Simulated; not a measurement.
## Angle-resolved view of the (110) face of bcc Ti (6-atom slab)

Wanted: the bands by layer, the work function or ionisation potential, and valence spectra of the (110) face of bcc Ti (6-atom slab).

Calculated with an electronic-structure code; DFT, PBEsol, plane-wave PAW, default files, scalar-relativistic.

This is not the structure that Ti takes at ambient pressure and room temperature (hexagonal, No. 194); it is a model or a phase of other conditions.

## 1. Set-up

It takes space group Im-3m (No. 229, cubic). Conventional cell: a = 3.282 Å, b = 3.282 Å, c = 3.282 Å, α = 90.00°, β = 90.00°, γ = 90.00°. Nearest to Ti lie 8 Ti at 2.84 Å.

## 2. The crystal that the slab is cut from

The crystal itself, as given and without relaxation, is the reference for what the surface changes.

Contents of input.yaml:

```yaml
crystal:
  lattice:
    - [-1.641, 1.641, 1.641]
    - [1.641, -1.641, 1.641]
    - [1.641, 1.641, -1.641]
  atoms:
    - { symbol: Ti, position: [0.0, 0.0, 0.0] }
kpoints:
  mp_grid: { grid: [10, 10, 10] }
scf:
  occupations: { method: fermi_dirac, width: 0.05 }
  n_extra_bands: 4
hamiltonian:
  xc: pbesol
  pseudopotentials: { kind: paw }
output:
  forces: true
  stress: true
```

On the command line:

```
> dft run input.yaml --threads 4 --pin off --max-ram 8192MiB --backend cpu --events-out ev --progress --plain --runs-dir out
```

Numbers of over 12 decimals in the logs are rounded to 6 here.

What it wrote:

```text
scf.n_extra_bands = 4 over 6 filled bands (N_el = 12.0): the run solves 10 bands
Engine: dft, x86_64-unknown-linux-gnu
Pseudopotentials: kind: paw
Pseudopotential: Ti, paw, valence charge 12, recommended cutoff 420 eV (normal), Ti.paw
Functional definition: PBEsol
  exchange = pbesol_x
  correlation = pbesol_c
Crystal: 1 atoms, lattice volume = 17.676 Å³
Basis set: ecut = 420 eV, 369 PW (Γ), exchange–correlation on 40×40×40 points (8 copies of the dense FFT grid, shifted against one another)
Bands: 10, of which v1, the nominal top of the filled ones, is band 6 counted from 1 (5 counted from 0)
Symmetry: 48 space group operations
Space group: Im-3m (ITA 229), of the structure as read, at distance tolerance 2.6e-5 Å
k-points: 47 of 1000
Non-local potential: Ti, projectors of the file, l = 0: 3, l = 1: 2, l = 2: 3, l = 3: 1
PAW form: soft (Blöchl's): semilocal exchange-correlation on the pseudo side does not see the compensation charge
PAW frozen core: Ti, regenerated for the run's functional, and the local potential with it (the file was generated under x = pbe(κ = 0.804, μ = 0.219515), c = pbe(β = 0.066725))
PAW one-centre angular grid: Ti, 590 points (default); XC on 64 Gauss nodes
Initial density: superposition of atomic densities (neutral atoms: chi_scale 0, normalization atom), corrected by the library's trained network
Initial wavefunctions: pseudopotential atomic-orbital guess
Functional: x = pbesol(κ = 0.804, μ = 0.123457), c = pbesol(β = 0.046)
SCF iter   1: F=—  HF=-2473.778534 eV  |F-HF|=—  |Δ(HF+E_count)|=         —  Δρ=5.04e-3  dr2=2.69e-3  ethr=1.77e-3  ⟨swp⟩=4.4  Hψ=2483  notcnv=0
preconditioner: auto → none  [metal: Δε(μ)=0.009 eV  Ē_g=4.088 eV  σ=0.050 eV  W_gap=0.05  n_scr=0 (ndim 8)  ℏωp=17.7 eV  f_vac=0.000  D(μ)=2.16/eV (n_scr^D=42)]
SCF iter   2: F=—  HF=-2473.777574 eV  |F-HF|=—  |Δ(HF+E_count)|=   9.60e-4  Δρ=1.54e-3  dr2=4.20e-4  ethr=2.24e-5  ⟨swp⟩=3.0  Hψ=1297  notcnv=0
SCF iter   3: F=—  HF=-2473.777486 eV  |F-HF|=—  |Δ(HF+E_count)|=   8.76e-5  Δρ=8.13e-4  dr2=5.14e-5  ethr=3.50e-6  ⟨swp⟩=2.2  Hψ=619  notcnv=0
SCF iter   4: F=—  HF=-2473.777491 eV  |F-HF|=—  |Δ(HF+E_count)|=   5.06e-6  Δρ=1.08e-4  dr2=8.51e-7  ethr=4.29e-7  ⟨swp⟩=1.0  Hψ=470  notcnv=0
iter 5 did not close the SCF: its close was put off for the readings that it lacked (scf_convergence_deferred on its scf_iter line)
SCF iter   5: F=-2473.777492 eV  HF=-2473.777492 eV  |F-HF|=2.76e-9  |Δ(HF+E_count)|=   1.25e-7  Δρ=7.11e-6  dr2=4.62e-9  ethr=7.10e-9  ⟨swp⟩=1.0  Hψ=470  notcnv=0
SCF iter   6: F=-2473.777492 eV  HF=-2473.777492 eV  |F-HF|=8.19e-12  |Δ(HF+E_count)|=  4.54e-10  Δρ=4.85e-7  dr2=8.32e-12  ethr=3.85e-11  ⟨swp⟩=1.2  Hψ=1426  notcnv=0
SCF 1 converged in 6 iterations: F = -2473.777492 eV  dr2 = 8.32e-12
  greatest PAW one-centre occupation: 0.999 electrons in one spin orbital (limit 2), on the Ti atom at site 0 (counted from 0), in its partial waves of l = 0
SCF converged after 6 iterations
Free energy (F): -2473.777492 eV
Harris-Foulkes:  -2473.777492 eV  (|F-HF|=8.19e-12)
Internal energy: -2473.759471 eV  (E = F + TS)
E sigma→0 (E₀):  -2473.768481 eV
Entropy (-TS):   -0.018021 eV (-18.021 meV/atom)
Fermi energy:    12.723264 eV
--- Per-component energies (eV) ---
  E_band       = -160.523715
  E_kinetic    = 271.827732
  E_local      = -823.317224  (includes V_loc(G=0)·N_el)
  E_nonlocal   = 9.631286
  E_hartree    = 336.489676
  E_xc         = -96.370862
  E_vxc        = -121.067002  (∫ρ·V_xc dr)
  E_paw        = -1022.536072  (= ΣΔE_a)
  E_vpaw       = -170.578006  (= ΣTr[D̂ρ^β])
  E_aug_tail   = 0.000115  (compensation charges beyond the density's cutoff)
  E_ewald      = -1149.623506
  E_core_change = 0.139384  (= ΣΔE_core)
  E_smearing   = -0.018021  (= −TS)
  E_closure    = 0.000000  (closes the sum)
  Σ components = -2473.777492   (vs F -2473.777492, Δ=0.00e0)
--- Forces (eV/Å), atoms counted from 1 ---
  atom   1  Ti    -0.00000000    -0.00000000    -0.00000000
  max |Σ_I F_I| component: 1.13e-32 eV/Å
--- Stress (GPa, compression-positive) ---
       -6.701367       0.000000       0.000000
        0.000000      -6.701367      -0.000000
        0.000000      -0.000000      -6.701367
  P = ⅓ Tr σ = -6.7014 GPa (-67.014 kbar)
```

Elapsed: 0.37 s, on 4 threads of AMD EPYC 7B13 (Zen 3), shared host; peak memory 0.33 GiB; 0.72 s of CPU time.

The column dr2 measures how far the density is from self-consistency, as an energy; F and HF (Harris–Foulkes) agree once it is small.

This step gave:

| Item | Value |
| --- | --- |
| free energy | -2473.7775 eV |
| energy at zero smearing | -2473.7685 eV |
| smearing term TS | 0.01802 eV |
| Fermi energy | 12.72 eV |
| symmetry operations | 48 |
| pressure | -6.701 GPa |

At this lattice the functional leaves a pressure of -6.7 GPa, which narrows the bands against the functional's own equilibrium.

The run ends at a pressure of -6.70 GPa.

## 3. Relaxing the atoms

System of this step: Ti. The cell holds 6 atoms: 6 Ti. Its edges and angles: a = 2.842 Å, b = 4.641 Å, c = 25.604 Å, α = 90.0°, β = 90.0°, γ = 144.7°. It derives from Ti. How the cell was made: stoichiometric; both faces alike. Regions: L1, 1 atom (1 Ti); L2, 1 atom (1 Ti); L3, 1 atom (1 Ti); mid, 1 atom (1 Ti); rest, 2 atoms (2 Ti). Vacuum lies along c.

Levels and vacuum steps follow bond lengths, so the atoms are relaxed first. 2 atoms are held to stand for the bulk.

Contents of input.yaml:

```yaml
crystal:
  lattice:
    - [2.8422953752, 0.0, 0.0]
    - [-3.789727167, 2.6797417786, 0.0]
    - [0.0, 0.0, 25.6036222793]
  atoms:
    - { symbol: Ti, position: [0.0, 0.0, 0.726601185] }
    - { symbol: Ti, position: [0.0, 0.5, 0.635960711] }
    - { symbol: Ti, position: [0.0, 0.0, 0.545320237] }
    - { symbol: Ti, position: [0.0, 0.5, 0.454679763] }
    - { symbol: Ti, position: [0.0, 0.0, 0.364039289] }
    - { symbol: Ti, position: [0.0, 0.5, 0.273398815] }
kpoints:
  mp_grid: { grid: [18, 18, 1] }
scf:
  occupations: { method: fermi_dirac, width: 0.05 }
  n_extra_bands: 8
hamiltonian:
  xc: pbesol
  pseudopotentials: { kind: paw }
output:
  forces: true
  write_potential: true
  volumetric_format: []
relax:
  f_tol: 0.03
  max_steps: 45
  constraints: [{ sites: [2, 3] }]
```

What it wrote:

```text
[...]
Crystal: 6 atoms, lattice volume = 195.013 Å³
Basis set: ecut = 420 eV, 3831 PW (Γ), exchange–correlation on 40×64×360 points (8 copies of the dense FFT grid, shifted against one another)
Bands: 44, of which v1, the nominal top of the filled ones, is band 36 counted from 1 (35 counted from 0)
Symmetry: 8 space group operations
[...]
k-points: 91 of 324
[...]
SCF iter   1: F=—  HF=-14840.731292 eV  |F-HF|=—  |Δ(HF+E_count)|=         —  Δρ=1.24e-2  dr2=5.92e0  ethr=1.77e-3  ⟨swp⟩=8.6  Hψ=18466  notcnv=0
[...]
SCF iter   6: F=-14840.686837 eV  HF=-14840.686846 eV  |F-HF|=9.17e-6  |Δ(HF+E_count)|=   5.63e-6  Δρ=3.99e-5  dr2=1.05e-5  ethr=3.12e-8  ⟨swp⟩=11.5  Hψ=34917  notcnv=0
SCF 1 converged in 6 iterations: F = -14840.686837 eV  dr2 = 1.05e-5
[...]
relax step   1: F+E_penalty+E_count = -14840.68683655 eV  Δ(F+E_penalty+E_count) = +0.000e0 eV  max|allowed force component| = 7.376e-1 eV/Å  Δτ_max = 0.0000 Å  (6 SCF iters, dr2 threshold 2.25e-5 eV, accepted)
[...]
SCF iter   1: F=—  HF=-14841.284145 eV  |F-HF|=—  |Δ(HF+E_count)|=         —  Δρ=2.61e-2  dr2=7.61e0  ethr=3.10e-3  ⟨swp⟩=5.9  Hψ=10899  notcnv=0
[...]
SCF iter   8: F=-14840.908065 eV  HF=-14840.908065 eV  |F-HF|=2.41e-7  |Δ(HF+E_count)|=   2.78e-6  Δρ=2.89e-5  dr2=3.74e-6  ethr=4.72e-8  ⟨swp⟩=13.5  Hψ=39206  notcnv=0
SCF 2 converged in 8 iterations: F = -14840.908065 eV  dr2 = 3.74e-6
[...]
relax step   2: F+E_penalty+E_count = -14840.90806506 eV  Δ(F+E_penalty+E_count) = -2.212e-1 eV  max|allowed force component| = 2.779e-1 eV/Å  Δτ_max = 0.1947 Å  (8 SCF iters, dr2 threshold 3.40e-5 eV, accepted)
SCF iter   1: F=—  HF=-14841.586079 eV  |F-HF|=—  |Δ(HF+E_count)|=         —  Δρ=4.04e-2  dr2=4.55e1  ethr=3.10e-3  ⟨swp⟩=6.1  Hψ=11651  notcnv=0
[...]
SCF iter   8: F=-14840.950670 eV  HF=-14840.950672 eV  |F-HF|=1.78e-6  |Δ(HF+E_count)|=   2.14e-6  Δρ=1.97e-5  dr2=4.04e-6  ethr=6.70e-9  ⟨swp⟩=12.6  Hψ=36984  notcnv=0
SCF 3 converged in 8 iterations: F = -14840.950670 eV  dr2 = 4.04e-6
relax step   3: F+E_penalty+E_count = -14840.95066992 eV  Δ(F+E_penalty+E_count) = -4.260e-2 eV  max|allowed force component| = 5.915e-2 eV/Å  Δτ_max = 0.1930 Å  (8 SCF iters, dr2 threshold 4.83e-6 eV, accepted)
iter 1 solved again at ethr=2.17e-3 eV; its pass at ethr=3.10e-3 eV (dr2=1.57e0 eV) is discarded
[...]
SCF iter   9: F=-14840.952060 eV  HF=-14840.952060 eV  |F-HF|=3.52e-9  |Δ(HF+E_count)|=   1.13e-8  Δρ=1.32e-6  dr2=8.88e-9  ethr=1.39e-10  ⟨swp⟩=10.5  Hψ=27371  notcnv=0
SCF 4 converged in 9 iterations: F = -14840.952060 eV  dr2 = 8.88e-9
relax step   4: F+E_penalty+E_count = -14840.95205955 eV  Δ(F+E_penalty+E_count) = -1.390e-3 eV  max|allowed force component| = 5.447e-3 eV/Å  Δτ_max = 0.0228 Å  (9 SCF iters, accepted)
NSCF: frozen V_eff on 91 k-points
the search or the solves at the SCF's close seem to have found levels that the self-consistency loop had missed (the run counts 2). By its estimate they hold under 1e-12 electrons; where the run keeps them, the occupations were computed again with them
WARN: The output density's exchange-correlation potential varies sharply where the density is thin. Do not read a vacuum level from v_tot or v_xc, or from such a field of the output density. On a cell that repeats whose density bears no net charge and no dipole along the vacuum's axis use v_es (v_loc + v_h of the components); under efield.dipole_correction with no amplitude use v_es + v_field, which holds any externa [...]
SCF converged after 9 iterations
Free energy (F): -14840.952060 eV
[...]
Internal energy: -14840.833511 eV  (E = F + TS)
E sigma→0 (E₀):  -14840.892785 eV
Entropy (-TS):   -0.118549 eV (-19.758 meV/atom)
Fermi energy:    5.011401 eV
[...]
--- Forces (eV/Å), atoms counted from 1 ---
  atom   1  Ti     0.00000000     0.00000000    -0.00098553
  atom   2  Ti     0.00000000     0.00000000     0.00544669
  atom   3  Ti     0.00000000     0.00000000    -0.30077341
  atom   4  Ti     0.00000000     0.00000000     0.30077341
  atom   5  Ti     0.00000000     0.00000000    -0.00544669
  atom   6  Ti     0.00000000     0.00000000     0.00098553
  max |Σ_I F_I| component: 1.02e-17 eV/Å
--- Band table (eV; the first three rows and the last of 91) ---
  k-point 0: bands = [... 32 lower, 4.9053, 4.9295, 4.9786, 5.4418, 5.6698, 5.8271, 5.8272, 5.9954, ... 4 higher]
  k-point 1: bands = [... 32 lower, 4.8985, 4.9255, 4.9756, 5.4325, 5.5893, 5.7557, 5.8356, 5.9636, ... 4 higher]
  k-point 2: bands = [... 32 lower, 4.8805, 4.9017, 4.9621, 5.3921, 5.4196, 5.5961, 5.8027, 5.8434, ... 4 higher]
  k-point 90: bands = [... 32 lower, 3.6890, 4.4066, 4.5056, 4.7826, 5.3486, 5.6564, 6.6218, 6.7920, ... 4 higher]
--- Relaxed structure (4 steps of the walk, 4 accepted, 0 SCFs on fresh bases) ---
  F+E_penalty+E_count = -14840.95205955 eV   max|allowed force component| = 5.447e-3 eV/Å
  atoms:
    - { symbol: Ti, position: [0, 0, 0.712210] }
    - { symbol: Ti, position: [0.0, 0.5, 0.633055] }
    - { symbol: Ti, position: [0.0, 0.0, 0.545320] }
    - { symbol: Ti, position: [0.0, 0.5, 0.454680] }
    - { symbol: Ti, position: [0, 0, 0.366945] }
    - { symbol: Ti, position: [0.0, 0.5, 0.287790] }
```

Elapsed: 36 s, on 4 threads; peak memory 1 GiB.

Relaxation path:

| step | energy less that of the first step (eV) | largest force component (eV/Å) |
| --- | --- | --- |
| 1 | 0.0000 | 0.7376 |
| 2 | -0.2212 | 0.2779 |
| 3 | -0.2638 | 0.0591 |
| 4 | -0.2652 | 0.0054 |

Forces are held to the 8 operations that the run works with; a distortion that breaks them can't arise in this run.

The atoms that moved most (Å):

| atom | dx | dy | dz | length |
| --- | --- | --- | --- | --- |
| Ti6 | 0.000 | 0.000 | 0.368 | 0.368 |
| Ti1 | 0.000 | 0.000 | -0.368 | 0.368 |
| Ti2 | 0.000 | 0.000 | -0.074 | 0.074 |
| Ti5 | 0.000 | 0.000 | 0.074 | 0.074 |

Final coordinates:

```xyz
6
Lattice="2.8423 0.0000 0.0000 -3.7897 2.6797 0.0000 0.0000 0.0000 25.6036" Properties=species:S:1:pos:R:3
Ti    0.0000    0.0000   18.2352
Ti   -1.8949    1.3399   16.2085
Ti    0.0000    0.0000   13.9622
Ti   -1.8949    1.3399   11.6414
Ti    0.0000    0.0000    9.3951
Ti   -1.8949    1.3399    7.3685
```

This step gave:

```
free energy               : -14840.9521 eV
energy at zero smearing   : -14840.8928 eV
smearing term TS          : 0.1185 eV
Fermi energy              : 5.011 eV
symmetry operations       : 8
work function, upper face : 4.424 eV
work function, lower face : 4.424 eV
```

The relaxation ends 44 meV an atom lower, with a largest force component of 0.0054 eV/Å on the free atoms.

## 4. Layer-resolved bands, DOS and potential

This is the main run. States are solved along the surface zone's path and weighed by where they lie along the normal, since photoemission sees the top layers.

Contents of input.yaml:

```yaml
crystal:
  lattice:
    - [2.8422953752, 0.0, 0.0]
    - [-3.789727167, 2.6797417786, 0.0]
    - [0.0, 0.0, 25.6036222793]
  atoms:
    - { symbol: Ti, position: [0.0, 0.0, 0.7122100943] }
    - { symbol: Ti, position: [0.0, 0.5, 0.6330554433] }
    - { symbol: Ti, position: [0.0, 0.0, 0.545320237] }
    - { symbol: Ti, position: [0.0, 0.5, 0.454679763] }
    - { symbol: Ti, position: [0.0, 0.0, 0.3669445567] }
    - { symbol: Ti, position: [0.0, 0.5, 0.2877899057] }
kpoints:
  mp_grid: { grid: [22, 22, 1] }
scf:
  occupations: { method: fermi_dirac, width: 0.05 }
  n_extra_bands: 8
hamiltonian:
  xc: pbesol
  pseudopotentials: { kind: paw }
output:
  forces: true
  write_potential: true
  volumetric_format: []
  efg: { contact_densities: true }
  dos:
    projected: true
    de: 0.05
    e_range: [-30, 12]
    method: { smearing: { sigma: 0.15, scheme: gaussian } }
  eigenstates:
    kpoints:
      - [0.5, 0.0, 0.0]
      - [0.45833333, 0.0, 0.0]
      - [0.41666667, 0.0, 0.0]
      - [0.375, 0.0, 0.0]
      - [0.33333333, 0.0, 0.0]
      - [0.29166667, 0.0, 0.0]
      # [... 32 more points ...]
      - [0.05, 0.05, 0.0]
      - [0.025, 0.025, 0.0]
    e_range: [-8.0, 4.0]
    unfold:
      supercell_matrix: [[1, 0, 0], [0, 1, 0], [0, 0, 1]]
      layers:
        axis: 3
        edges: [0.131562, 0.410812, 0.410912, 0.589087, 0.589187, 0.868437]
```

What it wrote:

```text
[...]
Crystal: 6 atoms, lattice volume = 195.013 Å³
Basis set: ecut = 420 eV, 3831 PW (Γ), exchange–correlation on 40×64×360 points (8 copies of the dense FFT grid, shifted against one another)
Bands: 44, of which v1, the nominal top of the filled ones, is band 36 counted from 1 (35 counted from 0)
Symmetry: 8 space group operations
[...]
k-points: 133 of 484
[...]
SCF iter   1: F=—  HF=-14840.976226 eV  |F-HF|=—  |Δ(HF+E_count)|=         —  Δρ=9.06e-3  dr2=3.27e0  ethr=1.77e-3  ⟨swp⟩=8.9  Hψ=27393  notcnv=0
[...]
SCF iter   9: F=-14840.951343 eV  HF=-14840.951343 eV  |F-HF|=2.21e-8  |Δ(HF+E_count)|=   5.76e-8  Δρ=3.30e-6  dr2=4.30e-8  ethr=1.39e-10  ⟨swp⟩=12.7  Hψ=46359  notcnv=0
SCF 1 converged in 9 iterations: F = -14840.951343 eV  dr2 = 4.30e-8
[...]
SCF converged after 9 iterations
Free energy (F): -14840.951343 eV
[...]
Internal energy: -14840.831291 eV  (E = F + TS)
E sigma→0 (E₀):  -14840.891317 eV
Entropy (-TS):   -0.120052 eV (-20.009 meV/atom)
Fermi energy:    5.011412 eV
[...]
--- Forces (eV/Å), atoms counted from 1 ---
  atom   1  Ti     0.00000000     0.00000000    -0.00160987
  atom   2  Ti     0.00000000     0.00000000     0.00547899
  atom   3  Ti     0.00000000     0.00000000    -0.29818309
  atom   4  Ti     0.00000000     0.00000000     0.29818309
  atom   5  Ti     0.00000000     0.00000000    -0.00547899
  atom   6  Ti     0.00000000     0.00000000     0.00160987
  max |Σ_I F_I| component: 1.32e-17 eV/Å
--- PAW observables at the nuclei: V_zz in 10²¹ V/m², potentials from the cell's mean, atoms counted from 1 ---
  atom   1  Ti V_zz =    +3.492704   η = 0.7232   by run symmetry: allowed
            electrostatic potential = -2522.572053 V   contact ρ = 56645.387227 e/Å³
  atom   2  Ti V_zz =    +2.211110   η = 0.4253   by run symmetry: allowed
            electrostatic potential = -2523.110074 V   contact ρ = 56645.279221 e/Å³
  atom   3  Ti V_zz =    -0.601650   η = 0.7437   by run symmetry: allowed
            electrostatic potential = -2522.807797 V   contact ρ = 56644.444371 e/Å³
  atom   4  Ti V_zz =    -0.601650   η = 0.7437   by run symmetry: allowed
            electrostatic potential = -2522.807797 V   contact ρ = 56644.444371 e/Å³
  atom   5  Ti V_zz =    +2.211110   η = 0.4253   by run symmetry: allowed
            electrostatic potential = -2523.110074 V   contact ρ = 56645.279221 e/Å³
  atom   6  Ti V_zz =    +3.492704   η = 0.7232   by run symmetry: allowed
            electrostatic potential = -2522.572053 V   contact ρ = 56645.387227 e/Å³
--- Band table (eV; the first three rows and the last of 133) ---
  k-point 0: bands = [... 32 lower, 4.9062, 4.9303, 4.9785, 5.4417, 5.6696, 5.8271, 5.8273, 5.9957, ... 4 higher]
  k-point 1: bands = [... 32 lower, 4.9017, 4.9279, 4.9766, 5.4357, 5.6136, 5.7768, 5.8354, 5.9789, ... 4 higher]
  k-point 2: bands = [... 32 lower, 4.8882, 4.9146, 4.9686, 5.4123, 5.4846, 5.6607, 5.8238, 5.8959, ... 4 higher]
  k-point 132: bands = [... 32 lower, 3.6891, 4.4068, 4.5055, 4.7827, 5.3486, 5.6562, 6.6226, 6.7920, ... 4 higher]
```

Run time: 21 s. Hardware: 4 threads; peak memory 1.2 GiB.

This step gave:

- free energy: -14840.9513 eV
- energy at zero smearing: -14840.8913 eV
- smearing term TS: 0.1201 eV
- zero of energy: Fermi level
- share of occupied states in no projected shell: 0.0292 of the occupied states in the window
- DOS at the Fermi level: 14.60 states/eV/cell
- work function, upper face: 4.423 eV
- work function, lower face: 4.423 eV

A(k,E), total over k along the path and E. Zero: Fermi level.

Ten even steps from '0' (0.03 eV⁻¹) to '9' (8.86 eV⁻¹), each cell a mean:
```
124334787312331333222236885113
223446556754444444445466666654
233466555798678543357865556996
335876555689999544468876556799
358985322443335543676554223433
258652100121113434554321001221
576322000122223455774320000222
763312100223443345544221001224
520121212124554222212212112135
100111122123222222000211221132
000011111121000111000111111110
000011111110000000000111111100
000001101110000000000011011100
000001111100000000000011111100
000001111100000000000001011000
000000111000000000000001111000
000000111000000000000000110000
000000010000000000000000100000
000000000000000000000000000000
000000000000000000000000000000
000000000000000000000000000000
000000000000000000000000000000
```
Columns: k along the path (Å⁻¹) from 0 to 7.21 (not evenly spaced); rows upwards: E (eV) from -7.7 to 1.08.

A(k,E), top over k along the path and E. Zero: Fermi level.

Values in eV⁻¹, 12 rows by 16 columns, each cell a mean:
```
0.64 1.42 1.36 2.00 1.99 1.11 1.13 0.94 1.20 1.27 1.25 1.08 1.86 2.05 1.37 1.08
0.85 1.39 1.98 1.60 1.71 2.57 2.46 2.58 1.42 1.11 1.82 2.42 1.68 1.63 2.30 2.60
1.12 2.37 2.05 1.14 1.01 1.23 1.02 1.40 1.57 1.46 1.88 1.62 1.24 0.98 1.22 1.06
1.77 1.79 0.90 0.28 0.23 0.71 0.77 0.94 1.45 1.78 1.82 1.04 0.39 0.18 0.58 0.78
1.56 0.48 0.59 0.52 0.50 0.71 1.43 1.26 0.92 1.03 0.65 0.71 0.59 0.40 0.65 1.25
0.22 0.12 0.46 0.56 0.58 0.61 0.39 0.33 0.54 0.34 0.12 0.48 0.52 0.62 0.54 0.51
0.07 0.05 0.32 0.41 0.41 0.42 0.08 0.08 0.10 0.08 0.05 0.26 0.43 0.41 0.49 0.11
0.04 0.03 0.16 0.46 0.45 0.22 0.04 0.04 0.04 0.04 0.03 0.10 0.45 0.43 0.34 0.04
0.02 0.02 0.05 0.43 0.46 0.07 0.02 0.02 0.03 0.02 0.02 0.03 0.36 0.52 0.15 0.03
0.02 0.02 0.02 0.16 0.18 0.03 0.02 0.02 0.02 0.02 0.02 0.02 0.11 0.23 0.04 0.02
0.01 0.01 0.01 0.04 0.04 0.02 0.01 0.01 0.01 0.01 0.01 0.01 0.03 0.04 0.02 0.01
0.01 0.01 0.01 0.02 0.02 0.01 0.01 0.01 0.01 0.01 0.01 0.01 0.02 0.02 0.01 0.01
```
Columns: k along the path (Å⁻¹) from 0 to 7.21 (not evenly spaced); rows upwards: E (eV) from -7.7 to 1.08.

[end of part 1 of 2]

[Logs are printed without paths, hosts, clocks, repeated set-up lines and the standing remarks that a program may print on its own settings, such as how far it seeks lower states.]

[Hosts, paths, dates, database ids (printed as entryN), source tags and the programs' standing remarks are cut or masked in the printed files.]

[Maps of the electrostatic potential energy from the program leave out the sawtooth potential of an applied field or a dipole correction, so their vacuum need not be flat; work functions include it.]
